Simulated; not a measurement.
# The vacancy V_N in Si3N4 (P6_3/m) at charge 0, part 2 of 3

How does the lattice of Si3N4 (P6_3/m) respond to V_N at charge 0, and which states lie at the filling edge? The model is a cell of 42 host atoms with 1 N taken out.

Plane-wave PAW DFT, PBEsol and HSE06; relaxation and single points of a defect supercell.

So far. Step 3 (Single point): The largest moments in the atoms' spheres: Si19 0.08, N11 0.04, N21 0.04, N27 0.04, N9 0.03, N38 0.03 μB.

## (4) Single point

Level of this step: plane-wave PAW DFT, PBEsol; single point of a supercell; PAW set soft_1.

This run also reports how far each state near the gap is spread, and the spin density at the nuclei.

The sampling is now one point at (¼, ¼, ¼).

File q0_M1.quarter/input.yaml:

```yaml
crystal:
  checkpoint: "../q0_M1.relax.run"
  host: checkpoint
basis:
  ecutwfc: 420
  xc_grid: 2
hamiltonian:
  xc: pbesol
  pseudopotentials: { kind: paw, paw: { folder: soft_1 }, xc_functional: pbe }
kpoints:
  mp_grid: { grid: [1, 1, 1], shift: [0.25, 0.25, 0.25] }
magnetization:
  spin_polarized: true
  initial_magnetization: 1
  spin_locking: { lock_magnetization: hard }
scf:
  occupations: { method: fixed }
  max_iter: 100
output:
  forces: true
  charged_corrections:
    epsilon: [4.29, 4.29, 4.37]
    static_epsilon: [8.29, 8.29, 8.25]
    defect_position: [0.669991, 0.699607, 0.416667]
  eigenvalues: true
  eigenstates: { localisation: true }
  populations: true
  efg: {}
  write_density: true
  write_potential: true
  volumetric_format: npy
checkpoint:
  read: "../q0_M1.relax.run"
  write: "../q0_M1.quarter.run"
  compress: false
  write_wavefunctions: false
  write_every: 100000
```

The run is started by

```
$ dft run input.yaml --threads 8 --pin off --max-ram 18841MiB --backend cpu --events-out ev --progress --plain --runs-dir out
```

Numbers of over 12 decimals in the logs are rounded to 6 here.

Output:

```text
[...]
Crystal: 41 atoms, lattice volume = 439.543 Å³
Basis set: ecut = 420 eV, 8663 PW (Γ), exchange–correlation on 108×108×120 points (8 copies of the dense FFT grid, shifted against one another)
Bands: 135, of which v1, the nominal top of the filled ones, is band 94 counted from 1 (93 counted from 0)
Symmetry: 1 space group operations
[...]
k-points: 1
[...]
SCF iter   1: F=—  HF=-19937.782822 eV  |F-HF|=—  |Δ(HF+E_count)|=         —  Δρ=8.35e-7 (↑8.35e-7 ↓8.34e-7)  dr2=9.75e-9  dr2_m=7.04e-11  M=1.000 μB ∫|m|=1.054 μB  β_m=0.30  ethr=1.65e-11  ⟨swp⟩=4.0  Hψ=642  notcnv=0
[...]
SCF iter   2: F=-19937.782822 eV  HF=-19937.782822 eV  |F-HF|=3.04e-9  |Δ(HF+E_count)|=  9.79e-10  Δρ=5.42e-7 (↑5.42e-7 ↓5.38e-7)  dr2=4.29e-9  dr2_m=4.53e-11  M=1.000 μB ∫|m|=1.054 μB  ethr=5.21e-12  ⟨swp⟩=7.0  Hψ=1251  notcnv=0
[...]
atom  38  N  V_zz =    -4.879818   η = 0.2026   by run symmetry: allowed
[...]
--- Band table (eV) ---
[...]
--- Löwdin populations: 41 sites ---
  site symbol       q [e]    m [muB]
     0     Si      2.6601     0.0055
     1     Si      2.6479     0.0004
[...]
4     Si      3.0344     0.0837
  [... 1 atom left out ...]
     6      N      5.8799     0.0047
[...]
10      N      5.8896     0.0406
[...]
13      N      5.8738     0.0013
[...]
16     Si      2.9549     0.1335
  [... 1 atom left out ...]
    18     Si      3.0238     0.4356
  [... 2 atoms left out ...]
    21      N      5.8898     0.0133
    22      N      5.8753     0.0002
  [... 3 atoms left out ...]
    26      N      5.8788     0.0347
  [... 10 atoms left out ...]
    37      N      5.8869     0.0221
  [... 3 atoms left out ...]
  spilling = 0.014218 (of n_electrons = 187.000000)
[key lines of the parts left out:]
SCF converged after 2 iterations
Magnetization: 1.0000 μB (94.0000 up, 93.0000 down)
Free energy (F): -19937.782822 eV
Fermi energy:    9.316356 (↑ 9.316356, ↓ 7.516270) eV
```

Run time: 4.9 s. Hardware: 8 threads of Arm Neoverse V1, shared host; peak memory 0.89 GiB; 34 s of CPU time.

States next to the filling edge at the first k-point, on the run's own zero (eigenstates.tsv). The participation number counts the atoms that a state is spread over, of 41; bands count from 0.

```
spin  band  energy (eV)  occupation  participation  largest share on  share
down    87        6.866        1.00           17.5               N14   0.14
down    88        7.031        1.00           18.2               N41   0.14
down    89        7.161        1.00           14.8               N38   0.19
down    90        7.332        1.00           19.5                N8   0.10
down    91        7.434        1.00            7.3                N7   0.28
down    92        7.516        1.00           11.6               N35   0.16
down    93       10.083        0.00            6.9              Si19   0.31
down    94       11.418        0.00            9.1               Si5   0.21
down    95       11.969        0.00           13.1              Si17   0.18
down    96       12.777        0.00           36.6              Si20   0.05
down    97       12.918        0.00           33.3               Si1   0.06
  up    88        6.997        1.00           18.2               N41   0.14
  up    89        7.124        1.00           15.5               N38   0.18
  up    90        7.289        1.00           20.6               N11   0.10
  up    91        7.384        1.00            6.8                N7   0.25
  up    92        7.491        1.00           10.0                N8   0.18
  up    93        9.316        1.00            7.1              Si19   0.30
  up    94       11.211        0.00            9.0               Si5   0.22
  up    95       11.822        0.00           12.3              Si17   0.18
  up    96       12.720        0.00           35.7              Si20   0.06
  up    97       12.901        0.00           33.3               Si1   0.06
  up    98       13.029        0.00           30.0              Si18   0.08
```

Under PBEsol at one point at (¼, ¼, ¼), the highest filled state is spin up, spread over 7 of 41 atoms, and the lowest empty one, 0.77 eV above it, is spin down, spread over 7 of 41 atoms.

Valence electrons by atom (Löwdin), nearest atoms first, with the excess over far atoms of the same element, which can also hold differences between inequivalent host sites (the log counts sites from 0):

```
atom  distance from the centre (Å)  electrons  excess
 Si5                          1.53      3.034   0.382
Si17                          1.66      2.955   0.303
Si19                          1.81      3.024   0.372
 N23                          2.61      5.875  -0.026
 N14                          2.71      5.874  -0.027
  N7                          2.72      5.880  -0.021
 N22                          2.75      5.890  -0.011
 N27                          2.86      5.879  -0.022
```

The largest moments in the atoms' spheres: Si19 0.09, N21 0.05, N9 0.04, N27 0.03, Si17 0.03, N11 0.03 μB.

Contact couplings A = (2/3) μ0 ge μB gN μN ρs / (2S h), for each element's most abundant magnetic isotope:

```
atom  isotope  distance from the centre (Å)  contact spin density (e/Å³)  A (MHz)
Si19     29Si                          1.81                         5.06   -666.7
Si17     29Si                          1.66                         1.66   -219.2
Si32     29Si                          4.44                        0.326    -42.9
 Si5     29Si                          1.53                        0.219    -28.8
Si33     29Si                          4.44                        0.146    -19.2
 N11      14N                          2.93                        0.374     17.9
 N27      14N                          2.86                        0.366     17.5
 N38      14N                          2.91                        0.332     15.9
 N21      14N                          2.98                        0.265     12.7
  N9      14N                          2.96                        0.263     12.6
```

Spin density in the ac plane at fractional y = 0.700, through the centre, with atoms of Si and N within 0.45 Å of it.

Ten even steps from '0' (-0.01 e/Å³) to '9' (0.19 e/Å³), each cell a mean:
```
000000000000000000000
000000000000000000000
000000000000010000000
000000000000011000000
000000000000011000000
000000000000011000000
000000000000123100000
000001100000000000000
000011100000000000000
000000122001332100000
000000152014774100000
000000110037973100000
000000000035641000000
000000000012210001000
000000000011000122100
000000000000002343100
100000000000013442001
100000000000013321015
011000000000001110012
000000000000000000000
000000000000022100000
000000000000022100000
000000000000001000000
000000000000001000000
```
Columns run along a (7.6 Å), rows up along c (8.7 Å). Atoms in or near the plane, at fractional coordinates: Si at (0.61, 0.26), N at (0.35, 0.26), N at (0.98, 0.24), N at (0.68, 0.08), N at (0.32, 0.59), N at (0.95, 0.57), Si at (0.59, 0.92), N at (0.33, 0.92), N at (0.97, 0.91), N at (0.66, 0.75).

Electrostatic potential energy in the ac plane at fractional y = 0.700, through the centre, with atoms of Si and N within 0.45 Å of it. With pseudopotentials it is smooth inside the atoms' cores, unlike the true potential.

Values in eV, 13 rows by 16 columns, each cell a mean:
```
-21   0  -2  -1  -7 -30 -22  -5 -23 -25  -9   6  10   9   1 -22
-24  -1  -1  -1  -3 -20 -14  -2 -18 -21  -7   6   9   8  -1 -26
  6   9   8   8  11  11  11  10   6  -7 -26 -18   1  -6  -8   0
  8   9   9  10  12  12  12  10   7  -9 -32 -25  -2 -13 -16  -1
 -3   5   1   3  -5 -19  -7  -1 -16 -15  -3   6   8   5  -3 -12
-25   0  -5  -2 -14 -33 -18  -8 -26 -24  -5   8  10   9 -16 -38
  1   7   5   7   9   7   9   6  -1   0   7  10   8   3  -3  -8
  8  10   9  10  12  12  12  11   9   8  10  10   2 -16 -18  -2
  2   7   5   5   7  -1  -2   5  -7 -16  -8   5   5  -4  -6  -1
-33  -9  -3  -6  -5 -31 -33  -7 -22 -25 -23   0   9   9   3 -25
-14   1   3   2   5  -1  -1   6  -2 -12  -9   1   8   7   3 -10
  7   9   9   9  11  12  12  12  10  -2 -32 -33  -5  -6 -14  -2
  7   9   7   8  10   9  10   9   3  -3 -20 -19   1  -2  -8   0
```
Columns run along a (7.6 Å; values clipped at the 3rd and 97th percentile), rows up along c (8.7 Å). Atoms in or near the plane, at fractional coordinates: Si at (0.61, 0.26), N at (0.35, 0.26), N at (0.98, 0.24), N at (0.68, 0.08), N at (0.32, 0.59), N at (0.95, 0.57), Si at (0.59, 0.92), N at (0.33, 0.92), N at (0.97, 0.91), N at (0.66, 0.75).

Valence density in the ac plane at fractional y = 0.700, through the centre, with atoms of Si and N within 0.45 Å of it. It is the smooth field of the valence electrons, not physical close to the nuclei.

Ten even steps from '_' (0.1 e/Å³) to '@' (3.4 e/Å³), each cell a mean:
```
==::..____::==##++::..__......______..::++
@@==..__..--##@@%%==..______________..==@@
%%==..__..::++%%**--..____..________..==%%
==::______..::--::..____..::::..____..::==
..____________________..--****--..____....
______________________..==@@@@**::..______
______________________..==%%%%++::..______
..________....::..____..::==--::..__......
--..____..::**##==::..__......______..==++
##--..__..==%%@@**--..______________::##@@
##--..__..--**##++::..______________::##@@
--..______..::::....________________..==++
..__________________________________......
__________________________________________
__________________________________________
..__________..::::..________..________....
==::..____..--****--..______..______..::==
@@**::..__::++@@@@++::______________..--%%
@@++::..__..==##**--..____....________--##
==::..______..::::..____..::::..______::==
..______________________::++##==::____....
________________________::%%@@%%--..______
________________________::##@@##--..______
..__________......______::====::..____....
```
Columns run along a (7.6 Å), rows up along c (8.7 Å). Atoms in or near the plane, at fractional coordinates: Si at (0.61, 0.26), N at (0.35, 0.26), N at (0.98, 0.24), N at (0.68, 0.08), N at (0.32, 0.59), N at (0.95, 0.57), Si at (0.59, 0.92), N at (0.33, 0.92), N at (0.97, 0.91), N at (0.66, 0.75).

## (5) Single point on the relaxed structure

Defect states can disperse in a cell of this size, so the energy is taken again at a 2×2×2 shifted mesh, on the relaxed structure.

The sampling is now a 2×2×2 shifted mesh.

File q0_M1.mesh/input.yaml:

```yaml
crystal:
  checkpoint: "../q0_M1.relax.run"
  host: checkpoint
basis:
  ecutwfc: 420
  xc_grid: 2
hamiltonian:
  xc: pbesol
  pseudopotentials: { kind: paw, paw: { folder: soft_1 }, xc_functional: pbe }
kpoints:
  mp_grid: { grid: [2, 2, 2], shift: [0.5, 0.5, 0.5] }
magnetization:
  spin_polarized: true
  initial_magnetization: 1
  spin_locking: { lock_magnetization: hard }
scf:
  occupations: { method: fixed }
  max_iter: 100
output:
  forces: true
  charged_corrections:
    epsilon: [4.29, 4.29, 4.37]
    static_epsilon: [8.29, 8.29, 8.25]
    defect_position: [0.669991, 0.699607, 0.416667]
  eigenvalues: true
checkpoint:
  read: "../q0_M1.relax.run"
  write: "../q0_M1.mesh.run"
  compress: false
  write_wavefunctions: false
  write_every: 100000
```

Output:

```text
[...]
Crystal: 41 atoms, lattice volume = 439.543 Å³
Basis set: ecut = 420 eV, 8663 PW (Γ), exchange–correlation on 108×108×120 points (8 copies of the dense FFT grid, shifted against one another)
Bands: 135, of which v1, the nominal top of the filled ones, is band 94 counted from 1 (93 counted from 0)
Symmetry: 1 space group operations
[...]
k-points: 4 of 8 (time reversal used)
[...]
SCF iter   7: F=-19937.590571 eV  HF=-19937.590571 eV  |F-HF|=6.42e-8  |Δ(HF+E_count)|=   4.91e-7  Δρ=1.25e-6 (↑1.25e-6 ↓1.24e-6)  dr2=5.41e-8  dr2_m=1.09e-10  M=1.000 μB ∫|m|=1.048 μB  ethr=5.35e-11  ⟨swp⟩=18.8  Hψ=7523  notcnv=0
SCF 1 converged in 7 iterations: F = -19937.590571 eV  dr2 = 5.41e-8
[...]
SCF converged after 7 iterations
[...]
Magnetization: 1.0000 μB (94.0000 up, 93.0000 down)
[...]
atom   2  Si    -0.04169909     0.06791279    -0.01132946
  [... 2 atoms left out ...]
  atom   5  Si     0.01896480    -0.04280090     0.00627947
  [... 1 atom left out ...]
  atom   7  N     -0.02977329    -0.02581419    -0.00838709
  [... 3 atoms left out ...]
  atom  11  N     -0.02270337     0.02382235    -0.00498266
  [... 2 atoms left out ...]
  atom  14  N     -0.03190949     0.12072044     0.00445390
  [... 2 atoms left out ...]
  atom  17  Si     0.04237063    -0.00032308     0.00387424
  [... 1 atom left out ...]
  atom  19  Si     0.03407660    -0.03374753    -0.00109015
  [... 2 atoms left out ...]
  atom  22  N      0.02744326     0.00553770    -0.02391083
  atom  23  N      0.07216165     0.10019693     0.04716613
  [... 3 atoms left out ...]
  atom  27  N     -0.04116213     0.10921724     0.01694476
  [... 10 atoms left out ...]
  atom  38  N     -0.05025541     0.00690133    -0.00994402
  [... 3 atoms left out ...]
  max |Σ_I F_I| component: 5.21e-6 eV/Å
--- Band table (eV; the first three rows and the last of 8) ---
[...]
[... further k-points left out ...]
[key lines of the parts left out:]
Free energy (F): -19937.590571 eV
Fermi energy:    9.338463 (↑ 9.338463, ↓ 7.712349) eV
```

Wall time 14 s (8 threads); peak memory 2.3 GiB; 1.8 min of CPU time.

Under PBEsol at a 2×2×2 shifted mesh the largest force component on this structure is 0.14 eV/Å, so it isn't at rest in these settings. Filled and empty levels lie 0.74 eV apart.

The largest moments in the atoms' spheres: Si19 0.08, N21 0.05, N9 0.04, N27 0.03, Si17 0.03, N11 0.03 μB.

## (6) Single point on the relaxed structure, HSE06

Exact exchange opens the gap and lessens the self-interaction that spreads bound carriers; this run is a single point, since a relaxation would cost many times more. This run also reports how far each state near the gap is spread, and the spin density at the nuclei.

The sampling is now the zone centre alone.

File q0_M1.hyb/input.yaml:

```yaml
crystal:
  checkpoint: "../q0_M1.relax.run"
  host: checkpoint
basis:
  ecutwfc: 420
  xc_grid: 2
hamiltonian:
  xc: hse06
  pseudopotentials: { kind: paw, paw: { folder: soft_1 } }
kpoints:
  mp_grid: { grid: [1, 1, 1] }
magnetization:
  spin_polarized: true
  initial_magnetization: 1
  spin_locking: { lock_magnetization: hard }
scf:
  occupations: { method: fixed }
  max_iter: 100
output:
  forces: true
  charged_corrections:
    epsilon: [4.29, 4.29, 4.37]
    static_epsilon: [8.29, 8.29, 8.25]
    defect_position: [0.669991, 0.699607, 0.416667]
  eigenvalues: true
  eigenstates: { localisation: true }
  populations: true
  efg: {}
  write_density: true
  write_potential: true
  volumetric_format: npy
checkpoint:
  read: "../q0_M1.relax.run"
  write: "../q0_M1.hyb.run"
  compress: false
  write_wavefunctions: false
  write_every: 100000
```

Output:

```text
[...]
Warning: checkpoint.read: hamiltonian.xc differs: saved pbesol, current hse06; the SCF iterates under this deck's functional from the saved state
[...]
exact exchange: scf.exx.singularity resolves to wigner_seitz, which cuts the screened interaction at the faces of the exchange supercell's Wigner-Seitz cell, so that each pair interacts once, at the shortest of its separations (the periodic images that this [...]
[...]
davidson cushion auto → on  (no smearing: the cushion is to keep the highest requested band from converging to the state above it; pin scf.eigensolver.cushion to override)
Crystal: 41 atoms, lattice volume = 439.543 Å³
Basis set: ecut = 420 eV, 8663 PW (Γ), exchange–correlation on 108×108×120 points (8 copies of the dense FFT grid, shifted against one another)
Bands: 135, of which v1, the nominal top of the filled ones, is band 94 counted from 1 (93 counted from 0)
Symmetry: 1 space group operations
[...]
atom  27  N  V_zz =    -4.705521   η = 0.0525   by run symmetry: allowed
[...]
atom  38  N  V_zz =    -5.435664   η = 0.3002   by run symmetry: allowed
[...]
--- Band table (eV) ---
[...]
--- Löwdin populations: 41 sites ---
  site symbol       q [e]    m [muB]
     0     Si      2.5812     0.0036
     1     Si      2.5673     0.0006
[...]
4     Si      2.9768     0.0682
  [... 1 atom left out ...]
     6      N      5.9291     0.0040
[...]
10      N      5.9457     0.0593
[...]
13      N      5.9266     0.0006
[...]
16     Si      2.9021     0.1312
  [... 1 atom left out ...]
    18     Si      2.9710     0.4632
  [... 2 atoms left out ...]
    21      N      5.9465     0.0165
    22      N      5.9291    -0.0014
  [... 3 atoms left out ...]
    26      N      5.9332     0.0411
  [... 10 atoms left out ...]
    37      N      5.9373     0.0344
  [... 3 atoms left out ...]
  spilling = 0.014679 (of n_electrons = 187.000000)
[key lines of the parts left out:]
Magnetization: 1.0000 μB (94.0000 up, 93.0000 down)
Free energy (F): -20324.885799 eV
Fermi energy:    8.935628 (↑ 8.935628, ↓ 6.911890) eV
```

It took 29 s on 8 threads; peak memory 1.1 GiB.

Under HSE06 at the zone centre alone the largest force component on this structure is 0.41 eV/Å, so it isn't at rest in these settings.

Under HSE06 at the zone centre alone, the highest filled state is spin up, spread over 7 of 41 atoms, and the lowest empty one, 1.98 eV above it, is spin down, spread over 6 of 41 atoms.

The largest moments in the atoms' spheres: Si19 0.09, N11 0.04, N21 0.04, N27 0.04, N9 0.04, N38 0.03 μB.

Isotropic hyperfine couplings from the contact spin densities (Fermi contact term with core polarisation, no dipolar part), the largest:

| atom | isotope | distance from the centre (Å) | contact spin density (e/Å³) | A (MHz) |
| --- | --- | --- | --- | --- |
| Si19 | 29Si | 1.81 | 4.73 | -622.4 |
| Si17 | 29Si | 1.66 | 1.48 | -195.1 |
| Si20 | 29Si | 3.32 | 0.212 | -27.9 |
| Si33 | 29Si | 4.44 | 0.187 | -24.7 |
| N9 | 14N | 2.96 | 0.325 | 15.6 |

Spin density in the ac plane at fractional y = 0.700, through the centre, with atoms of Si and N within 0.45 Å of it.

Ten even steps from '_' (-0.02 e/Å³) to '@' (0.21 e/Å³), each cell a mean:
```
__________________________....____________
__________________________________________
__________________________________________
__________________________....____________
__________________________::::..__________
__________________________....____________
________________________..--==..__________
________......____________....____________
________......__..________________________
__________....::::____..::--::..__________
____________..==::__..==##**--..__________
____________....____--##@@##--..__________
__________________..--****==..____________
__________________..::--::..______..______
____________________....______..::::..____
____________________________::--==--..____
..________________________::======::..__::
..______________________..::----::..__..==
........____________________......____..::
__....____________________....__________..
________________________..--==::__________
________________________..::==..__________
__________________________..::..__________
__________________________..::..__________
```
Columns run along a (7.6 Å), rows up along c (8.7 Å). Atoms in or near the plane, at fractional coordinates: Si at (0.61, 0.26), N at (0.35, 0.26), N at (0.98, 0.24), N at (0.68, 0.08), N at (0.32, 0.59), N at (0.95, 0.57), Si at (0.59, 0.92), N at (0.33, 0.92), N at (0.97, 0.91), N at (0.66, 0.75).

(Continued in part 3 of 3.)

[Logs are printed without paths, hosts, clocks, repeated set-up lines and the standing remarks that a program may print on its own settings, such as how far it seeks lower states.]

[Hosts, paths, dates, database ids (printed as entryN), source tags and the programs' standing remarks are cut or masked in the printed files.]

[A defect's name tells the site on which it was built; relaxed atoms can leave that site.]

[For some hosts the program warned that the k-mesh of the response run may be too coarse for force constants and the static dielectric constant; such warnings are not shown here.]
